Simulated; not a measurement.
# Effective band structure of Li3Sb with a Sb vacancy, part 2 of 3

Wanted: the spectral function A(k,E) of Li3Sb with a Sb vacancy along the parent's path. Spin–orbit coupling is left out of the bands throughout.

DFT, LDA, plane-wave PAW, default files, scalar-relativistic.

So far, gap on the path (eV): step 2 (the host crystal) 0.724.

## 4. Unfolding onto the small cell

The supercell folds the bands of 4 small cells together. Projecting each state on the small cell's wave vectors undoes that and gives the initial-state part of what angle-resolved photoemission maps, without matrix elements.

input.yaml reads:

```yaml
crystal:
  lattice:
    - [6.573, 0.0, 0.0]
    - [0.0, 6.573, 0.0]
    - [0.0, 0.0, 6.573]
  atoms:
    - { symbol: Sb, position: [0.5, 0.5, 0.0] }
    - { symbol: Sb, position: [0.5, 0.0, 0.5] }
    - { symbol: Sb, position: [0.0, 0.5, 0.5] }
    - { symbol: Li, position: [0.5, 0.5, 0.5] }
    - { symbol: Li, position: [0.0, 0.0, 0.5] }
    - { symbol: Li, position: [0.0, 0.5, 0.0] }
    - { symbol: Li, position: [0.5, 0.0, 0.0] }
    - { symbol: Li, position: [0.7433974852, 0.7433974852, 0.7433974852] }
    - { symbol: Li, position: [0.2566025148, 0.2566025148, 0.7433974852] }
    - { symbol: Li, position: [0.2566025148, 0.7433974852, 0.2566025148] }
    - { symbol: Li, position: [0.7433974852, 0.2566025148, 0.2566025148] }
    - { symbol: Li, position: [0.2566025148, 0.2566025148, 0.2566025148] }
    - { symbol: Li, position: [0.7433974852, 0.7433974852, 0.2566025148] }
    - { symbol: Li, position: [0.7433974852, 0.2566025148, 0.7433974852] }
    - { symbol: Li, position: [0.2566025148, 0.7433974852, 0.7433974852] }
kpoints:
  mp_grid: { grid: [4, 4, 4] }
scf:
  occupations: { method: fermi_dirac, width: 0.05 }
  n_extra_bands: 17
hamiltonian:
  xc: lda
  pseudopotentials: { kind: paw }
output:
  forces: true
  stress: true
  dos:
    projected: true
    de: 0.05
    e_range: [-30, 12]
    method: { smearing: { sigma: 0.1, scheme: gaussian } }
  eigenstates:
    kpoints:
      - [0.0, 0.0, 0.0]
      - [0.0, 0.1, 0.0]
      - [0.0, 0.2, 0.0]
      - [0.0, 0.3, 0.0]
      - [0.0, 0.4, 0.0]
      - [0.0, 0.5, 0.0]
      # [... 32 more points ...]
      - [0.25, 0.0, 0.0]
      - [0.125, 0.0, 0.0]
    e_range: [-9.0, 4.0]
    unfold: { supercell_matrix: [[-1, 1, 1], [1, -1, 1], [1, 1, -1]] }
```

Launch:

```bash
$ dft run input.yaml --threads 2 --pin off --max-ram 6144MiB --backend cpu --events-out ev --progress --plain --runs-dir out
```

The job ended after 24 s (2 threads of Arm Neoverse V1, shared host; peak memory 0.71 GiB; 48 s of CPU time).

This step gave:

```
pressure                                       : -2.197 GPa
zero of energy                                 : Fermi level
share of occupied states in no projected shell : 0.0214 of the occupied states in the window
DOS at the Fermi level                         : 4.997 states/eV/cell
```

A(k,E), total over k along the path and E. Zero: Fermi level.

Ten even steps from '_' (0.00 eV⁻¹) to '@' (3.57 eV⁻¹), each cell a mean:
```
::==::::..________::--::----::--==::**--::______::....::..__
==++--::........::..__..--====**++==++++::..____..__..::....
----==::..........________--++++----==**--..::--..::::..::..
@@==----::..::--..________::::::++@@--..==++++====--::..__::
--++::__........____..::::::::..----==----******::____......
__::====--..____::----....::::==::__::----......::__....::__
::........::----::..........::....::....__________..____..--
______..____________________________________________..______
________..____________........______________________________
__________..____________________________..::--::____________
++==::....::----::....::......::==++==------::--::______..--
__::----::....__....______..::--....::__________::::____....
____..::::----====::..::====::..______..________..::==++====
______..::--::::--++**==..______________::..____..--++==--::
____________::::....__..::..______________::::::::..____..::
____________________________________________....____________
____________________________________________________________
____________________________________________________________
____________________________________________________________
____________________________________________________________
____________________________________________________________
____________________________________________________________
```
Columns: k along the path (Å⁻¹) from 0 to 4.29 (not evenly spaced); rows upwards: E (eV) from -8.7 to 3.7.

Peaks of A(k,E) at the labelled points: for each region the eleven nearest the zero at most, each over 6 % of that point's highest, less those above the energy where the solved bands run out; weight and spread sum the levels within three half widths or 0.3 eV, so near peaks share levels. Peaks of the spectral function, the first 40 of 49 rows:

```
point  weight on  E (eV)  A (1/eV)  weight near the peak  rms spread of levels (eV)
    Γ      total    -2.3     4.251                 1.484                      0.051
    Γ      total    0.06     1.575                 0.483                      0.012
    Γ      total    1.56     5.443                 3.209                      0.135
    Γ      total    1.82     6.135                 3.209                      0.135
    Γ      total    2.64     4.101                 1.233                          0
    X      total   -4.24      3.19                 0.994                          0
    X      total    -3.3     3.234                     1                          0
    X      total    -2.3     2.177                 0.839                      0.066
    X      total       0     2.513                 0.839                      0.029
    X      total    1.56     1.794                  0.93                      0.135
    X      total    1.82     1.589                  0.93                      0.135
    X      total    2.64     1.916                 0.589                          0
    U      total      -4     3.239                 1.577                       0.09
    U      total   -3.84     3.298                 1.796                      0.118
    U      total   -3.02     0.578                 0.165                      0.056
    U      total   -2.66     0.372                 0.064                          0
    U      total   -2.28     1.524                 0.465                          0
    U      total   -1.34     0.795                 0.237                          0
    U      total    0.02     0.655                 0.179                          0
    U      total    0.76     2.423                 0.843                      0.065
    U      total    1.62     0.572                 0.161                          0
    U      total     2.6      0.36                 0.107                      0.057
    U      total    3.48     3.005                 0.977                      0.025
    K      total      -4     3.239                 1.577                       0.09
    K      total   -3.84     3.298                 1.796                      0.118
    K      total   -3.02     0.578                 0.165                      0.056
    K      total   -2.66     0.372                 0.064                          0
    K      total   -2.28     1.524                 0.465                          0
    K      total   -1.34     0.795                 0.237                          0
    K      total    0.02     0.655                 0.179                          0
    K      total    0.76     2.423                 0.843                      0.065
    K      total    1.62     0.572                 0.161                          0
    K      total     2.6      0.36                 0.107                      0.057
    K      total    3.48     3.005                 0.977                      0.025
    L      total      -5     0.863                  0.25                          0
    L      total   -4.38     2.417                  0.75                          0
    L      total   -1.96     3.068                   1.5                      0.082
    L      total   -1.84     3.085                   1.5                      0.082
    L      total    1.04       4.4                   1.5                      0.034
    L      total    1.58     2.728                  0.75                          0
```

The DOS has structure finer than the step of the table below, so its rows give means over 2 eV, whole bins alone (the curve runs from -30.0 to 4.12 eV). Peaks (eV: height): total -29.1: 153; Sb 5p -4.2: 7.34, -3.4: 9.37, -2.5: 11.4; Li 2s -4.2: 4.01, 0.8: 4.65, 1.8: 3.79, 2.6: 5.30; Sb 5s -9.9: 10.9; Li 2p* 1.6: 5.59, 2.3: 5.37, 2.6: 5.87, 3.6: 6.94.

* holds the states left over by the projection beside any projected weight of its own. DOS against E, zero at the Fermi level; means over each step; values in states/eV/cell:

```
E (eV)    total    Sb 5p    Li 2s   Sb 5s  Li 2p*    Sb 4d
   -28     4.03   2.4e-5  0.00130       0       0     4.03
   -26        0        0        0       0       0        0
   -24        0        0        0       0       0        0
   -22        0        0        0       0       0        0
   -20        0        0        0       0       0        0
   -18        0        0        0       0       0        0
   -16        0        0        0       0       0        0
   -14        0        0        0       0       0        0
   -12        0        0        0       0       0        0
   -10     3.00  0.00146    0.644    2.34  0.0147        0
    -8        0        0        0       0       0        0
    -6  0.00838  0.00455  0.00379       0  4.1e-5        0
    -4     5.80     4.02     1.50   0.115   0.153   7.0e-4
    -2     3.99     2.88    0.755  0.0425   0.310   6.9e-4
     0     3.94    0.378     2.12   0.189    1.25  0.00115
     2     6.56    0.409     2.30   0.205    3.64  0.00111
```

Sums over each group's atoms; a table of it gives point samples, which can step over narrow peaks. Table of DOS of the group by E, zero at the Fermi level; values in states/eV:

```
E (eV)  Sb1: Sb 5p  Li8: Li 2s  Sb1: Sb 5s  Li5: Li 2s  Li4: Li 2s  Sb1: Sb 4d
   -12           0           0           0           0           0           0
   -10     0.00492        1.90        7.58       0.279       0.132      6.1e-4
    -8           0           0           0           0           0           0
    -6           0           0           0           0           0           0
    -4        5.97        1.73       0.117       0.762       0.114     0.00114
    -2        2.29       0.115     0.00786      0.0376      0.0165      2.1e-4
     0       0.294        1.35       0.241        1.07       0.310     0.00160
     2       0.338        1.26       0.141       0.534      0.0434      7.8e-4
     4       0.211       0.631     0.00179      0.0939      0.0190      4.9e-4
```

Simulated valence spectra by photon energy, shown to 13 eV, since a deeper line would dwarf them at some energies; the 100 % can be that line's tail at the edge; this run's widths, added to any smearing of the DOS itself: Gaussian 0.15 eV, Lorentzian 0.1 eV. Table of intensity by binding energy, zero at the Fermi level; values in % of the maximum within 13 eV:

```
binding energy (eV)  21.2 eV  100 eV  150 eV  1486.7 eV  9251.7 eV
                 -1    0.279   0.241   0.179      0.195     0.0975
                  0     8.54    8.15    5.91       2.86       2.03
                  1     8.71    6.11    4.77       3.61       1.98
                  2     28.9    15.4    15.0       19.3       10.7
                  3     43.0    23.9    23.1       28.9       16.3
                  4     79.0    46.5    42.5       47.5       26.6
                  5     4.18    2.65    2.31       2.47       1.37
                  6    0.548   0.455   0.371      0.454      0.250
                  7    0.267   0.340   0.266      0.335      0.200
                  8    0.185   0.433   0.356      0.422      0.308
                  9    0.257    1.37    1.29       1.36       1.25
                 10     13.4    80.7    79.5       77.5       77.4
                 11    0.212    1.04   0.928      0.979      0.864
                 12        -   0.384   0.275      0.359      0.236
```

Maxima picked by a test of local sharpness, so broad peaks and shoulders can be missing; peaks within 0.45 eV of a curve's cut are left out. Valence peaks, by row:

```
photon energy (eV)  binding energy (eV)  height (% of the maximum within 13 eV)  main shell  its share (%)
              21.2                 9.95                                   13.95       Li 2s          84.24
              21.2                 4.15                                    87.3       Sb 5p          80.24
              21.2                 3.35                                   96.92       Sb 5p          91.09
              21.2                 2.45                                     100       Sb 5p          94.95
              21.2                 1.35                                    19.6       Li 2s          56.52
              21.2                  0.9                                    9.24       Sb 5p          55.88
              21.2                 0.05                                   10.71       Li 2s          75.29
               100                29.05                                    7429       Sb 4d            100
               100                 9.85                                     100       Sb 5s           90.4
               100                 4.15                                   52.46       Sb 5p          66.94
               100                 3.35                                   53.91       Sb 5p          82.12
               100                 2.45                                   53.05       Sb 5p          89.74
               100                 1.35                                   15.08       Li 2s          67.46
               100                  0.9                                   6.365       Li 2s          53.93
               100                 0.05                                   10.23       Li 2s          72.35
               150                29.05                                    2029       Sb 4d            100
               150                 9.85                                     100       Sb 5s             94
               150                 4.15                                    47.2       Sb 5p          75.76
               150                 3.35                                   51.82       Sb 5p          86.99
               150                 2.45                                   52.27       Sb 5p          92.74
               150                 1.35                                   11.19       Li 2s          57.13
               150                  0.9                                   5.029       Sb 5p          52.43
               150                 0.05                                   7.428       Li 2s          62.66
              1487                29.05                                    6513       Sb 4d            100
              1487                 9.85                                     100       Sb 5s          99.45
              1487                 4.15                                    51.2       Sb 5p          95.54
              1487                 3.35                                   64.07       Sb 5p          96.22
              1487                 2.45                                   67.74       Sb 5p          97.88
              1487                 1.35                                   6.761       Sb 5p          83.71
              9252                29.05                                   710.3       Sb 4d            100
              9252                 9.85                                     100       Sb 5s           99.9
              9252                 4.15                                   28.67       Sb 5p          94.13
              9252                 3.35                                   36.09       Sb 5p          94.25
              9252                 2.45                                    37.8       Sb 5p          96.77
```

Sums over each group's atoms; left-over states aren't shared out by site. Site centres, by row:

```
group  element  shell  occupied states  centre of occupied part (eV)  centre up to the window's top (eV)
  Sb1       Sb     5s            5.066                        -9.368                                -7.9
  Sb1       Sb     5p            13.99                        -3.162                              -2.458
  Sb1       Sb     4d            29.99                        -29.06                              -29.05
  Li4       Li     2s           0.6566                        -3.735                             -0.6033
  Li5       Li     2s            1.701                        -3.425                             -0.3019
  Li8       Li     2s            4.365                        -4.541                             -0.5545
```

The spectra weight each projected shell by its atomic cross section (Dirac–Hartree–Slater) and angular factor, for unpolarised light with the analyser at 45° from the beam. Broadening, on top of any smearing of the DOS itself: a Gaussian of 0.15 eV and a Lorentzian of 0.1 eV plus 0 times the binding energy (full widths), Fermi edge at 300 K. Curves are cut 10 eV under the photon energy, above any shell that the free atom's threshold puts out of reach, or at the lower edge of the window: 11.2 eV at 21.2 eV, 30 eV at 100 eV, 30 eV at 150 eV, 30 eV at 1486.7 eV and 30 eV at 9251.7 eV. A star in tables and legends marks shells that hold the states left over by the projection (2.1 % of the filled ones), a stand-in for orbitals that the files don't project on. Dipole terms alone, which is rough above 3 keV; no background, satellites or final-state effects.

Share of each shell in the spectrum's area (%), by photon energy:

```
shell  21.2 eV  100 eV  150 eV  1486.7 eV  9251.7 eV
Sb 5s      0.7     2.0     6.5        2.4       16.1
Sb 5p     80.4     3.1     9.9        4.8       17.4
Sb 4d      0.0    93.7    81.1       92.7       66.5
Li 2s     18.4     1.3     2.6        0.0        0.0
```

Cross sections used, in Mb an electron:

```
shell  21.2 eV  100 eV  150 eV  1486.7 eV  9251.7 eV
Sb 5s    0.016   0.037   0.023     7.3e-4     2.1e-5
Sb 5p     0.97   0.016   0.010     5.0e-4     7.5e-6
Sb 4d        -    0.29   0.035     0.0043     1.2e-5
Li 2s     0.47   0.018  0.0070     1.1e-5     2.9e-8
```

States with weight above 0.08 nearest the zero at Γ of the zone, within the window kept, -5.0 to 3.7 eV (levels that the program groups as degenerate share a row):

```
E (eV)  weight, total
 -2.31           1.26
 -2.17           0.23
  0.07           0.47
  1.55           1.49
  1.82           1.72
  2.64           1.23
```

States with weight above 0.08 nearest the zero at X of the zone, within the window kept, -5.0 to 3.7 eV (levels that the program groups as degenerate share a row):

```
E (eV)  weight, total
 -4.23           0.99
 -3.29           1.00
 -2.31           0.58
 -2.17           0.26
  0.00           0.66
  0.07           0.18
  1.55           0.50
  1.82           0.43
  2.64           0.59
```

States with weight above 0.08 nearest the zero at U of the zone, within the window kept, -5.0 to 3.7 eV (levels that the program groups as degenerate share a row):

```
E (eV)  weight, total
 -3.02           0.13
 -2.27           0.47
 -1.35           0.24
  0.03           0.18
  0.43           0.13
  0.77           0.71
  1.62           0.16
  2.59           0.09
  3.40           0.09
  3.49           0.89
```

States with weight above 0.08 nearest the zero at K of the zone, within the window kept, -5.0 to 3.7 eV (levels that the program groups as degenerate share a row):

```
E (eV)  weight, total
 -3.02           0.13
 -2.27           0.47
 -1.35           0.24
  0.03           0.18
  0.43           0.13
  0.77           0.71
  1.62           0.16
  2.59           0.09
  3.40           0.09
  3.49           0.89
```

The largest force component on a free atom is 0.036 eV/Å, a little over the usual target of 0.03 eV/Å. At the Fermi level the DOS is 5.00 states/eV a cell.

(Part 2 of 3 ends here.)

[Logs are printed without paths, hosts, clocks, repeated set-up lines and the standing remarks that a program may print on its own settings, such as how far it seeks lower states.]

[Hosts, paths, dates, database ids (printed as entryN), source tags and the programs' standing remarks are cut or masked in the printed files.]

[Maps of the electrostatic potential energy from the program leave out the sawtooth potential of an applied field or a dipole correction, so their vacuum need not be flat; work functions include it.]
